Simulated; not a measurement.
# Bands by layer and vacuum level of monolayer Tl2Cl3, part 4 of 4

How far below the vacuum do the levels of monolayer Tl2Cl3 lie, and where along the normal do they sit?

DFT, r2SCAN, plane-wave PAW, default files, scalar-relativistic (the session's first sound run).

So far, work function, upper face (eV): step 3 (relaxation) 6.78; step 4 (bands by layer) 6.78.

## 5. With spin–orbit coupling

This step: DFT, r2SCAN, plane-wave PAW, default files, with spin-orbit coupling.

Spin–orbit coupling splits and shifts levels of heavy atoms, so the bands are solved again with spinors.

File input.yaml:

```yaml
crystal:
  lattice:
    - [4.5843493822, 0.0, 0.0]
    - [-2.2921746911, 3.9701630248, 0.0]
    - [0.0, 0.0, 21.1618309799]
  atoms:
    - { symbol: Cl, position: [0.3333333333, 0.6666666667, 0.6347144892], spin: 0.3, spin_axis: [0, 0, 1] }
    - { symbol: Tl, position: [0.0, 0.0, 0.5797995629] }
    - { symbol: Cl, position: [0.6666666667, 0.3333333333, 0.5], spin: 0.3, spin_axis: [0, 0, 1] }
    - { symbol: Tl, position: [0.3333333333, 0.6666666667, 0.4202004371] }
    - { symbol: Cl, position: [0.0, 0.0, 0.3652855108], spin: 0.3, spin_axis: [0, 0, 1] }
magnetization:
  noncollinear: true
  spin_orbit: true
kpoints:
  mp_grid: { grid: [12, 12, 1] }
  band_path:
    path:
      - [0.3333333333333, 0.3333333333333, 0.0]
      - [0.0, 0.0, 0.0]
      - [0.5, 0.0, 0.0]
      - [0.3333333333333, 0.3333333333333, 0.0]
    npoints: 20
scf:
  occupations: { method: fermi_dirac, width: 0.05 }
  n_extra_bands: 20
hamiltonian:
  xc: r2scan
  pseudopotentials: { kind: paw_fr }
output:
  forces: true
  write_potential: true
  volumetric_format: []
  fatbands: true
```

Run with:

```bash
$ dft run input.yaml --threads 4 --pin off --max-ram 12288MiB --backend cpu --events-out ev --progress --plain --runs-dir out
```

Numbers of over 12 decimals in the logs are rounded to 6 here.

What it wrote:

```text
[...]
Crystal: 5 atoms, lattice volume = 385.158 Å³
Basis set: ecut = 500 eV, 9803 PW (Γ), exchange–correlation on 144×144×640 points (64 copies of the dense FFT grid, shifted against one another)
Bands: 67, of which v1, the nominal top of the filled ones, is band 47 counted from 1 (46 counted from 0)
Symmetry: 6 space group operations + 6 with time reversal
[...]
k-points: 19 of 144 (time reversal used)
Projection manifold: j_resolved (fully-relativistic pseudo-atomic orbitals)
[...]
Starting moments: Σ|m| = 0.9 μB on 3 of 5 sites
[...]
SCF iter   1: F=—  HF=-26105.653687 eV  |F-HF|=—  |Δ(HF+E_count)|=         —  Δρ=1.60e-2  dr2=2.21e0  dr2_τ=1.59e-2  dr2_m=4.22e-2  ethr=3.10e-3  |M|=2.32e-1 ∫|m|=2.84e-1 μB  |m|>n=2.8e-1 m-floor=0.0e0 τ_xc=4.0e-18  β_m=1.00  ⟨swp⟩=6.1  Hψ=5609  notcnv=0  defer=157
[...]
SCF iter  15: F=-26105.089210 eV  HF=-26105.089210 eV  |F-HF|=5.82e-11  |Δ(HF+E_count)|=  3.64e-10  Δρ=1.31e-7  dr2=4.11e-12  dr2_τ=3.30e-13  dr2_m=1.53e-11  ethr=1.00e-12  |M|=2.02e-6 ∫|m|=8.23e-6 μB  |m|>n=1.3e-1 m-floor=0.0e0 τ_xc=6.8e-13  ⟨swp⟩=8.6  Hψ=6450  notcnv=0
[...]
SCF 1 converged in 15 iterations: F = -26105.089210 eV  dr2 = 4.11e-12
[...]
SCF converged after 15 iterations
[...]
Magnetization: |M| = 0.0000 μB,  M = (-0.0000, -0.0000, -0.0000) μB
Absolute magnetization: 0.0000 μB (∫|m|, with the PAW one-centre terms)
  site 0: m = (-0.0000, -0.0000, +0.0000) μB, |m| = 0.0000 μB  (R = 1.19 Å)
  site 1: m = (+0.0000, +0.0000, -0.0000) μB, |m| = 0.0000 μB  (R = 1.19 Å)
  site 2: m = (-0.0000, -0.0000, -0.0000) μB, |m| = 0.0000 μB  (R = 1.30 Å)
  site 3: m = (+0.0000, +0.0000, -0.0000) μB, |m| = 0.0000 μB  (R = 1.19 Å)
  site 4: m = (-0.0000, -0.0000, +0.0000) μB, |m| = 0.0000 μB  (R = 1.19 Å)
Free energy (F): -26105.089210 eV
[...]
Internal energy: -26105.066290 eV  (E = F + TS)
E sigma→0 (E₀):  -26105.077750 eV
Entropy (-TS):   -0.022920 eV (-4.584 meV/atom)
Fermi energy:    -2.715411 eV
[...]
--- Forces (eV/Å), atoms counted from 1 ---
  atom   1  Cl    -0.00000000     0.00000000     0.00951191
  atom   2  Tl     0.00000000    -0.00000000     0.01595274
  atom   3  Cl     0.00000000     0.00000000     0.00000000
  atom   4  Tl    -0.00000000     0.00000000    -0.01595274
  atom   5  Cl     0.00000000    -0.00000000    -0.00951191
  max |Σ_I F_I| component: 3.70e-17 eV/Å
--- Band table (eV; the first three rows and the last of 19) ---
  k-point 0: bands = [... 43 lower, -4.4257, -3.8156, -3.8156, -3.3076, -3.3076, 0.2483, 0.2483, 2.1511, ... 16 higher]
  k-point 1: bands = [... 43 lower, -4.4311, -3.7087, -3.7087, -3.2500, -3.2499, 0.3715, 0.3715, 1.8901, ... 16 higher]
  k-point 2: bands = [... 43 lower, -4.4410, -3.4442, -3.4442, -3.1733, -3.1733, 0.6761, 0.6761, 1.7321, ... 16 higher]
  k-point 18: bands = [... 43 lower, -4.5608, -2.7561, -2.7561, -2.7249, -2.7249, 2.1725, 2.1725, 2.2005, ... 16 higher]
```

Run time: 5.5 min. Hardware: 4 threads of Arm Neoverse V2, shared host; peak memory 3.7 GiB.

This step gave:

| Quantity | Value |
| --- | --- |
| free energy | -26105.0892 eV |
| energy at zero smearing | -26105.0778 eV |
| smearing term TS | 0.02292 eV |
| Fermi energy | -2.715 eV |
| symmetry operations | 6 |
| work function, upper face | 6.767 eV |
| work function, lower face | 6.767 eV |

Electronic bands along the path, in eV, zero at the Fermi level; # counts the bands kept:

| point | #11 | #12 | #13 | #14 | #15 | #16 | #17 | #18 |
| --- | --- | --- | --- | --- | --- | --- | --- | --- |
| K | -1.87 | -1.87 | -1.84 | -1.84 | -0.04 | -0.04 | -0.01 | -0.01 |
| halfway | -1.87 | -1.87 | -1.72 | -1.72 | -0.42 | -0.42 | -0.25 | -0.25 |
| Γ | -1.99 | -1.99 | -1.71 | -1.71 | -1.10 | -1.10 | -0.59 | -0.59 |
| halfway | -1.96 | -1.96 | -1.73 | -1.73 | -0.50 | -0.50 | -0.37 | -0.37 |
| M | -1.93 | -1.93 | -1.68 | -1.68 | -0.76 | -0.76 | 0.23 | 0.23 |
| halfway | -1.93 | -1.93 | -1.71 | -1.71 | -0.47 | -0.47 | 0.21 | 0.21 |
| K | -1.87 | -1.87 | -1.84 | -1.84 | -0.04 | -0.04 | -0.01 | -0.01 |

The two runs compared:

| quantity | this run | base run | difference |
| --- | --- | --- | --- |
| work function, upper face (eV) | 6.7672 | 6.7825 | -0.0153 |
| work function, lower face (eV) | 6.7672 | 6.7825 | -0.0153 |

The starting moments have collapsed: the run ends non-magnetic.

## 6. Other settings

This step: DFT, r2SCAN, plane-wave PAW, default files, scalar-relativistic; changed: basis.ecutrho_ratio = 12, scf.occupations.method = "tetrahedron_uncorrected".

Some settings are changed to see whether the read-outs move.

File input.yaml:

```yaml
crystal:
  lattice:
    - [4.5843493822, 0.0, 0.0]
    - [-2.2921746911, 3.9701630248, 0.0]
    - [0.0, 0.0, 21.1618309799]
  atoms:
    - { symbol: Cl, position: [0.3333333333, 0.6666666667, 0.6347144892], spin: 0.3 }
    - { symbol: Tl, position: [0.0, 0.0, 0.5797995629] }
    - { symbol: Cl, position: [0.6666666667, 0.3333333333, 0.5], spin: 0.3 }
    - { symbol: Tl, position: [0.3333333333, 0.6666666667, 0.4202004371] }
    - { symbol: Cl, position: [0.0, 0.0, 0.3652855108], spin: 0.3 }
magnetization:
  spin_polarized: true
kpoints:
  mp_grid: { grid: [12, 12, 1] }
scf:
  occupations: { method: tetrahedron_uncorrected }
  n_extra_bands: 10
hamiltonian:
  xc: r2scan
  pseudopotentials: { kind: paw }
output:
  forces: true
  write_potential: true
  volumetric_format: []
  dos:
    projected: true
    de: 0.05
    e_range: [-30, 12]
    method: { smearing: { sigma: 0.15, scheme: gaussian } }
basis:
  ecutrho_ratio: 12
```

What it wrote:

```text
[...]
Crystal: 5 atoms, lattice volume = 385.158 Å³
Basis set: ecut = 500 eV, 9803 PW (Γ), exchange–correlation on 240×240×1080 points (64 copies of the dense FFT grid, shifted against one another)
Bands: 34, of which v1, the nominal top of the filled ones, is band 24 counted from 1 (23 counted from 0)
Symmetry: 12 space group operations
[...]
k-points: 19 of 144
[...]
Starting moments: Σ|m| = 0.9 μB on 3 of 5 sites
[...]
SCF iter   1: F=—  HF=-26172.819812 eV  |F-HF|=—  |Δ(HF+E_count)|=         —  Δρ=1.12e-2 (↑5.46e-3 ↓1.12e-2)  dr2=2.24e0  dr2_τ=1.64e-2  dr2_m=4.35e-2  M=0.210 μB ∫|m|=0.266 μB  β_m=0.30  ethr=3.10e-3  ⟨swp⟩=7.1  Hψ=6173  notcnv=0  defer=14
[...]
SCF iter  16: F=-26172.241743 eV  HF=-26172.241743 eV  |F-HF|=5.28e-10  |Δ(HF+E_count)|=   1.53e-9  Δρ=2.70e-8 (↑2.70e-8 ↓2.47e-8)  dr2=5.32e-12  dr2_τ=1.52e-13  dr2_m=7.65e-13  M=0.000 μB ∫|m|=0.000 μB  ethr=1.00e-12  ⟨swp⟩=4.6  Hψ=6795  notcnv=0
SCF 1 converged in 16 iterations: F = -26172.241743 eV  dr2 = 5.32e-12
[...]
SCF converged after 16 iterations
Magnetization: 0.0000 μB (23.5000 up, 23.5000 down)
Absolute magnetization: 0.0000 μB (∫|ρ↑−ρ↓|, with the PAW one-centre terms)
[...]
Per-site moments (μB) at R_I (Å): [(7.122170550445053e-6, 1.192396), (4.090124296720108e-6, 1.192396), (7.279660191660756e-6, 1.295089), (4.090124296708255e-6, 1.192396), (7.122170550244781e-6, 1.192396)]
Free energy (F): -26172.241743 eV
[...]
Internal energy: -26172.241647 eV  (E = F + TS)
E sigma→0 (E₀):  -26172.241743 eV
Entropy (-TS):   -0.000097 eV (-0.019 meV/atom)
Fermi energy:    -2.707120 eV
[...]
--- Forces (eV/Å), atoms counted from 1 ---
  atom   1  Cl    -0.00000000     0.00000000     0.02446072
  atom   2  Tl     0.00000000    -0.00000000     0.01506121
  atom   3  Cl    -0.00000000     0.00000000     0.00000000
  atom   4  Tl    -0.00000000     0.00000000    -0.01506121
  atom   5  Cl     0.00000000    -0.00000000    -0.02446072
  max |Σ_I F_I| component: 3.70e-17 eV/Å
--- Band table (eV; the first three rows and the last of 38) ---
  k-point 0 ↑: bands = [... 20 lower, -4.7327, -4.4260, -3.8144, -3.3196, 0.5121, 2.5628, 2.5628, 2.7720, ... 6 higher]
  k-point 1 ↑: bands = [... 20 lower, -4.7266, -4.4307, -3.7085, -3.2619, 0.6445, 2.1752, 2.6498, 3.2676, ... 6 higher]
  k-point 2 ↑: bands = [... 20 lower, -4.6984, -4.4401, -3.4461, -3.1845, 0.9719, 1.9772, 2.8883, 3.0743, ... 6 higher]
  k-point 18 ↓: bands = [... 20 lower, -4.5732, -4.5636, -2.7464, -2.7464, 2.7830, 2.8501, 2.8501, 3.3840, ... 6 higher]
```

The job ended after 65 s (4 threads; peak memory 6 GiB).

This step gave:

| Property | Result |
| --- | --- |
| free energy | -26172.2417 eV |
| Fermi energy | -2.707 eV |
| symmetry operations | 12 |
| DOS at the Fermi level | 2.990 states/eV/cell |

This run's widths, added to any smearing of the DOS itself: Gaussian 0.2 eV, Lorentzian 0.1 eV plus 0.03 an eV of depth. The intensity by binding energy, zero at the Fermi level; values in % of the maximum within 13 eV:

| binding energy (eV) | 21.2 eV | 40.8 eV | 1486.7 eV | 9251.7 eV |
| --- | --- | --- | --- | --- |
| -1 | 0.556 | 0.0528 | 0.0829 | 0.0827 |
| 0 | 9.57 | 0.187 | 0.797 | 1.18 |
| 1 | 8.38 | 0.193 | 0.625 | 0.676 |
| 2 | 99.4 | 1.70 | 5.32 | 1.77 |
| 3 | 49.2 | 0.812 | 2.78 | 1.39 |
| 4 | 4.00 | 0.205 | 0.464 | 0.586 |
| 5 | 16.0 | 0.472 | 2.09 | 4.31 |
| 6 | 1.62 | 0.333 | 0.484 | 0.655 |
| 7 | 0.405 | 0.527 | 0.568 | 0.593 |
| 8 | 0.218 | 1.08 | 1.11 | 1.12 |
| 9 | 0.141 | 3.45 | 3.48 | 3.49 |
| 10 | - | 55.6 | 55.7 | 55.7 |
| 11 | - | 11.6 | 11.6 | 11.6 |
| 12 | - | 1.94 | 2.04 | 2.04 |
| 13 | - | 0.807 | 1.05 | 1.06 |
| 14 | - | 0.704 | 2.22 | 2.24 |
| 15 | - | 1.02 | 5.71 | 5.82 |
| 16 | - | 0.251 | 0.728 | 0.739 |
| 17 | - | 0.148 | 0.289 | 0.292 |

Maxima picked by a test of local sharpness, so broad peaks and shoulders can be missing; peaks within 0.45 eV of a curve's cut are left out. Valence peaks, by row:

| photon energy (eV) | binding energy (eV) | height (% of the maximum within 13 eV) | main shell | its share (%) |
| --- | --- | --- | --- | --- |
| 21.2 | 4.9 | 16.94 | Cl 3p | 89.35 |
| 21.2 | 2.95 | 49.95 | Cl 3p | 96.71 |
| 21.2 | 2 | 100 | Cl 3p | 99.2 |
| 21.2 | 0.5 | 29.38 | Cl 3p | 94.79 |
| 40.8 | 10.3 | 100 | Tl 5d | 99.96 |
| 1487 | 14.6 | 7.901 | Cl 3s | 90.39 |
| 1487 | 10.3 | 100 | Tl 5d | 99.73 |
| 1487 | 2.05 | 5.36 | Cl 3p | 87.58 |
| 9252 | 14.6 | 7.975 | Cl 3s | 87.44 |
| 9252 | 10.3 | 100 | Tl 5d | 99.77 |
| 9252 | 4.9 | 4.561 | Tl 6s | 87.23 |

Spectra as before, but with a recipe of its own (widths, and in some runs the light), which changes peak heights and what is resolved: Gaussian 0.2 eV, Lorentzian 0.1 eV plus 0.03 times the binding energy, linear light, analyser at 54.7°, emission 45° from the normal, Fermi edge at 20 K; some photon energies differ too.

The two runs compared:

| quantity | this run | base run | difference |
| --- | --- | --- | --- |
| work function, upper face (eV) | 6.7667 | 6.7825 | -0.0158 |
| work function, lower face (eV) | 6.7667 | 6.7825 | -0.0158 |
| DOS at the Fermi level (states/eV/cell) | 2.9905 | 2.8566 | 0.134 |

The work function move by 0.02 eV at most against the base run, so this change doesn't matter for them.

## 7. Results

```yaml
work_function: 6.78 eV
```

In words: The Fermi level of monolayer Tl2Cl3 lies 6.78 eV below the vacuum. At 21.2 eV the valence spectrum has its highest listed peaks within 8.75 eV at 0.5 eV (Cl 3p) and 2.0 eV (Cl 3p). At 1486.7 eV the valence spectrum has its highest listed peak within 13 eV at 10.2 eV (Tl 5d). The shell named is the one with most of the intensity, cross sections included, not always the one with most states there. With spin-orbit coupling on, the work function stays within 0.02 eV. The structure comes from a computed Materials Project entry, not from a measurement. The in-plane lattice is the parent's, not this functional's own. Semilocal functionals put filled localised shells such as Tl 5d too near the top of the filled states. Small or evenly spaced maxima in the DOS and spectra can be ripples of the k-mesh.

[Logs are printed without paths, hosts, clocks, repeated set-up lines and the standing remarks that a program may print on its own settings, such as how far it seeks lower states.]

[Hosts, paths, dates, database ids (printed as entryN), source tags and the programs' standing remarks are cut or masked in the printed files.]

[Maps of the electrostatic potential energy from the program leave out the sawtooth potential of an applied field or a dipole correction, so their vacuum need not be flat; work functions include it.]
